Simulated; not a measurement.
## Cr2CdS4: parallel and opposed starts

Aim: find out whether Cr2CdS4 carries moments, and which collinear order costs least.

Calculated with an electronic-structure code; PBE with U = 3.5 eV on Cr d; plane-wave spin-polarised DFT, collinear, default PAW files, self-consistent single point.

Report form: the programs' logs are mostly left out.

### 1. Set-up

Symmetry: Fd-3m, No. 227, cubic system. Conventional cell: a = 10.217 Å, b = 10.217 Å, c = 10.217 Å, α = 90.00°, β = 90.00°, γ = 90.00°. Nearest to Cr lie 6 S at 2.42 Å. Cd has 4 S at 2.47 Å nearest. S has 3 Cr at 2.42 Å and 1 Cd at 2.47 Å nearest. Farther neighbours and most contacts between anions are not listed.

### 2. Order 1, typed as ferro ++++

The first start has every moment pointing the same way.

input.yaml

```yaml
crystal:
  lattice:
    - [0.0, 5.1087, 5.1087]
    - [5.1087, 0.0, 5.1087]
    - [5.1087, 5.1087, 0.0]
  atoms:
    - { symbol: Cr, position: [0.625, 0.625, 0.625], spin: 3.0 }
    - { symbol: Cr, position: [0.125, 0.625, 0.625], spin: 3.0 }
    - { symbol: Cr, position: [0.625, 0.625, 0.125], spin: 3.0 }
    - { symbol: Cr, position: [0.625, 0.125, 0.625], spin: 3.0 }
    - { symbol: Cd, position: [0.0, 0.0, 0.0] }
    - { symbol: Cd, position: [0.25, 0.25, 0.25] }
    - { symbol: S, position: [0.3893, 0.3893, 0.3893] }
    - { symbol: S, position: [0.4179, 0.8607, 0.8607] }
    - { symbol: S, position: [0.3893, 0.3893, 0.8321] }
    - { symbol: S, position: [0.8607, 0.4179, 0.8607] }
    - { symbol: S, position: [0.8321, 0.3893, 0.3893] }
    - { symbol: S, position: [0.8607, 0.8607, 0.8607] }
    - { symbol: S, position: [0.3893, 0.8321, 0.3893] }
    - { symbol: S, position: [0.8607, 0.8607, 0.4179] }
magnetization:
  spin_polarized: true
kpoints:
  mp_grid: { grid: [6, 6, 6] }
hamiltonian:
  xc: pbe
  hubbard: { sites: [{ species: Cr, l: d, u_eff: 3.5 }] }
scf:
  occupations: { method: fermi_dirac, width: 0.1 }
checkpoint:
  write: ground.run
  compress: false
  write_wavefunctions: false
  write_every: 100000
```

The run is started by

```console
$ dft run input.yaml --threads 8 --pin off --max-ram 15360MiB --backend cpu --events-out ev --progress --plain --runs-dir out
```

The job ended after 10 s (8 threads of Arm Neoverse V2, shared host; peak memory 1.8 GiB).

Site moment by atom:

```
atom  site moment (μB)
 Cr1              2.94
 Cr2              2.94
 Cr3              2.94
 Cr4              2.94
 Cd5              0.00
 Cd6              0.00
  S7             -0.14
  S8             -0.14
  S9             -0.14
 S10             -0.14
 S11             -0.14
 S12             -0.14
 S13             -0.14
 S14             -0.14
```

The run ends ferromagnetic, with moments up to 2.94 μB.

### 3. Order 2, typed as antiferro ++−−

Now an order with opposed moments, at the same cutoff and smearing.

The shells start from the occupation matrices of the lowest run so far, in the hope that the orders share one orbital state.

input.yaml

```yaml
crystal:
  lattice:
    - [0.0, 5.1087, 5.1087]
    - [5.1087, 0.0, 5.1087]
    - [5.1087, 5.1087, 0.0]
  atoms:
    - { symbol: Cr, position: [0.625, 0.625, 0.625], spin: 3.0 }
    - { symbol: Cr, position: [0.125, 0.625, 0.625], spin: 3.0 }
    - { symbol: Cr, position: [0.625, 0.625, 0.125], spin: -3.0 }
    - { symbol: Cr, position: [0.625, 0.125, 0.625], spin: -3.0 }
    - { symbol: Cd, position: [0.0, 0.0, 0.0] }
    - { symbol: Cd, position: [0.25, 0.25, 0.25] }
    - { symbol: S, position: [0.3893, 0.3893, 0.3893] }
    - { symbol: S, position: [0.4179, 0.8607, 0.8607] }
    - { symbol: S, position: [0.3893, 0.3893, 0.8321] }
    - { symbol: S, position: [0.8607, 0.4179, 0.8607] }
    - { symbol: S, position: [0.8321, 0.3893, 0.3893] }
    - { symbol: S, position: [0.8607, 0.8607, 0.8607] }
    - { symbol: S, position: [0.3893, 0.8321, 0.3893] }
    - { symbol: S, position: [0.8607, 0.8607, 0.4179] }
magnetization:
  spin_polarized: true
kpoints:
  mp_grid: { grid: [6, 6, 6] }
hamiltonian:
  xc: pbe
  hubbard:
    occupation_matrices:
      a0_more:
        matrix:
          - [0.5145, 0.0008, 0.0008, 0.0, 0.0016]
          - [0.0008, 0.9864, -0.0013, 0.0014, 0.0013]
          - [0.0008, -0.0013, 0.9864, -0.0014, 0.0013]
          - [0.0, 0.0014, -0.0014, 0.5145, 0.0]
          - [0.0016, 0.0013, 0.0013, 0.0, 0.9864]
      a0_less:
        matrix:
          - [0.2554, -0.0029, -0.0029, 0.0, -0.0057]
          - [-0.0029, 0.054, 0.0011, -0.0049, -0.0011]
          - [-0.0029, 0.0011, 0.054, 0.0049, -0.0011]
          - [0.0, -0.0049, 0.0049, 0.2554, 0.0]
          - [-0.0057, -0.0011, -0.0011, 0.0, 0.054]
      a1_more:
        matrix:
          - [0.5145, -0.0008, 0.0008, 0.0, -0.0016]
          - [-0.0008, 0.9864, 0.0013, -0.0014, 0.0013]
          - [0.0008, 0.0013, 0.9864, -0.0014, -0.0013]
          - [0.0, -0.0014, -0.0014, 0.5145, 0.0]
          - [-0.0016, 0.0013, -0.0013, 0.0, 0.9864]
      a1_less:
        matrix:
          - [0.2554, 0.0029, -0.0029, 0.0, 0.0057]
          - [0.0029, 0.054, -0.0011, 0.0049, -0.0011]
          - [-0.0029, -0.0011, 0.054, 0.0049, 0.0011]
          - [0.0, 0.0049, 0.0049, 0.2554, 0.0]
          - [0.0057, -0.0011, 0.0011, 0.0, 0.054]
      a2_more:
        matrix:
          - [0.5145, -0.0008, -0.0008, 0.0, 0.0016]
          - [-0.0008, 0.9864, -0.0013, -0.0014, -0.0013]
          - [-0.0008, -0.0013, 0.9864, 0.0014, -0.0013]
          - [0.0, -0.0014, 0.0014, 0.5145, 0.0]
          - [0.0016, -0.0013, -0.0013, 0.0, 0.9864]
      a2_less:
        matrix:
          - [0.2554, 0.0029, 0.0029, 0.0, -0.0057]
          - [0.0029, 0.054, 0.0011, 0.0049, 0.0011]
          - [0.0029, 0.0011, 0.054, -0.0049, 0.0011]
          - [0.0, 0.0049, -0.0049, 0.2554, 0.0]
          - [-0.0057, 0.0011, 0.0011, 0.0, 0.054]
      a3_more:
        matrix:
          - [0.5145, 0.0008, -0.0008, 0.0, -0.0016]
          - [0.0008, 0.9864, 0.0013, 0.0014, -0.0013]
          - [-0.0008, 0.0013, 0.9864, 0.0014, 0.0013]
          - [0.0, 0.0014, 0.0014, 0.5145, 0.0]
          - [-0.0016, -0.0013, 0.0013, 0.0, 0.9864]
      a3_less:
        matrix:
          - [0.2554, -0.0029, 0.0029, 0.0, 0.0057]
          - [-0.0029, 0.054, -0.0011, -0.0049, 0.0011]
          - [0.0029, -0.0011, 0.054, -0.0049, -0.0011]
          - [0.0, -0.0049, -0.0049, 0.2554, 0.0]
          - [0.0057, 0.0011, -0.0011, 0.0, 0.054]
    sites:
      - { site: 0, l: d, u_eff: 3.5, starting_ns: [{ spin: up, occupation_matrix: a0_more }, { spin: down, occupation_matrix: a0_less }] }
      - { site: 1, l: d, u_eff: 3.5, starting_ns: [{ spin: up, occupation_matrix: a1_more }, { spin: down, occupation_matrix: a1_less }] }
      - { site: 2, l: d, u_eff: 3.5, starting_ns: [{ spin: up, occupation_matrix: a2_less }, { spin: down, occupation_matrix: a2_more }] }
      - { site: 3, l: d, u_eff: 3.5, starting_ns: [{ spin: up, occupation_matrix: a3_less }, { spin: down, occupation_matrix: a3_more }] }
scf:
  occupations: { method: fermi_dirac, width: 0.1 }
  lower_state_search: "off"
checkpoint:
  write: ground.run
  compress: false
  write_wavefunctions: false
  write_every: 100000
```

It took 43 s on 8 threads; peak memory 3.5 GiB.

Site moment by atom:

```
atom  site moment (μB)
 Cr1              2.87
 Cr2              2.87
 Cr3             -2.87
 Cr4             -2.87
 Cd5              0.00
 Cd6              0.00
  S7              0.04
  S8              0.04
  S9             -0.04
 S10             -0.04
 S11              0.04
 S12              0.04
 S13             -0.04
 S14             -0.04
```

The run ends antiferromagnetic, with moments up to 2.87 μB, 16.8 meV an atom above the first run in free energy.

### 4. Start 3: ferri +++−

A self-consistent run from these starting moments shows which magnetic state they lead to.

To compare like with like, the orbital state of the lowest run so far is carried over.

Edit input.yaml of step 3 so:

```diff
@@ -8,3 +8,3 @@
     - { symbol: Cr, position: [0.125, 0.625, 0.625], spin: 3.0 }
-    - { symbol: Cr, position: [0.625, 0.625, 0.125], spin: -3.0 }
+    - { symbol: Cr, position: [0.625, 0.625, 0.125], spin: 3.0 }
     - { symbol: Cr, position: [0.625, 0.125, 0.625], spin: -3.0 }
@@ -87,3 +87,3 @@
       - { site: 1, l: d, u_eff: 3.5, starting_ns: [{ spin: up, occupation_matrix: a1_more }, { spin: down, occupation_matrix: a1_less }] }
-      - { site: 2, l: d, u_eff: 3.5, starting_ns: [{ spin: up, occupation_matrix: a2_less }, { spin: down, occupation_matrix: a2_more }] }
+      - { site: 2, l: d, u_eff: 3.5, starting_ns: [{ spin: up, occupation_matrix: a2_more }, { spin: down, occupation_matrix: a2_less }] }
       - { site: 3, l: d, u_eff: 3.5, starting_ns: [{ spin: up, occupation_matrix: a3_less }, { spin: down, occupation_matrix: a3_more }] }
```

The job ended after 43 s (8 threads; peak memory 3.5 GiB).

Site moment by atom:

```
atom  site moment (μB)
 Cr1              2.91
 Cr2              2.91
 Cr3              2.91
 Cr4             -2.84
 Cd5              0.00
 Cd6              0.00
  S7             -0.05
  S8             -0.05
  S9             -0.05
 S10             -0.14
 S11             -0.05
 S12             -0.05
 S13             -0.14
 S14             -0.05
```

The run ends ferrimagnetic, with moments up to 2.91 μB, 12.6 meV an atom above the first run in free energy.

### 5. Energies of the orders

Lowest of the starts tried; no proof of the ground state. Ranking, by row:

```
   typed order        final state  order kept  energy over the lowest (meV an atom)  energy (meV a magnetic atom)  largest moment (μB)  net moment (μB a cell)  atoms
    ferro ++++      ferromagnetic         yes                                     0                             0                2.942                      12     14
    ferri +++-      ferrimagnetic         yes                                 12.58                         44.03                2.909                       6     14
antiferro ++--  antiferromagnetic         yes                                 16.75                         58.63                2.874                       0     14
```

### 6. Do the couplings give these energies?

Couplings from a run on the lowest state (constrained moments), the nearest shells, then any above a tenth of the largest J:

```
 pair  distance (Å)  mean J (meV)  range within the shell (meV)
Cr–Cr          3.61          7.60                             0
Cr–Cr          6.26       0.00858                             0
Cr–Cr          7.22        -0.432                          0.18
Cr–Cr          8.08        0.0642                             0
Cr–Cr          9.56       0.00139                             0
Cr–Cr         10.22       0.00416                             0
```

With E = −Σ J e·e over ordered pairs, summed pair by pair out to 10.84 Å, the orders cost (meV a magnetic atom):

```
   typed order  self-consistent  from the couplings
    ferro ++++              0.0                 0.0
    ferri +++-             44.0                46.5
antiferro ++--             58.6                62.0
```

### 7. Results

- lowest state found: ferromagnetic (typed ferro ++++)
- largest site moment in that state: 2.94 μB
- net moment a cell in that state: 12 μB
- next state: ferrimagnetic, 44.0 meV a magnetic atom higher

Of the runs that finished, the ferromagnetic state from the start «ferro ++++» lies lowest, with moments up to 2.94 μB, 44 meV a magnetic atom below the next, a ferrimagnetic state. The moments on Cr change by no more than 4 % between the orders, so they keep their size. The couplings rank the orders as the self-consistent runs do; the largest miss is 3.34 meV, on an order at 58.6 meV.

What this leaves open: Only 3 distinct end states were reached, which is no proof of the ground state: further patterns and wavevectors are not in the ranking. The cell is a database entry; whether it is the phase that this substance takes at low temperature was not checked, so the results belong to this structure alone.

[Logs and program files are shortened in this print: banners, set-up blocks, solver, clock and traceback lines can be left out without a mark of their own.]

[Logs are printed without paths, hosts, clocks, repeated set-up lines and the standing remarks that a program may print on its own settings, such as how far it seeks lower states.]

[Hosts, paths, dates, database ids (printed as entryN), source tags and the programs' standing remarks are cut or masked in the printed files.]

[Where a cell is said to come from a database of computed structures, the database is the Materials Project.]
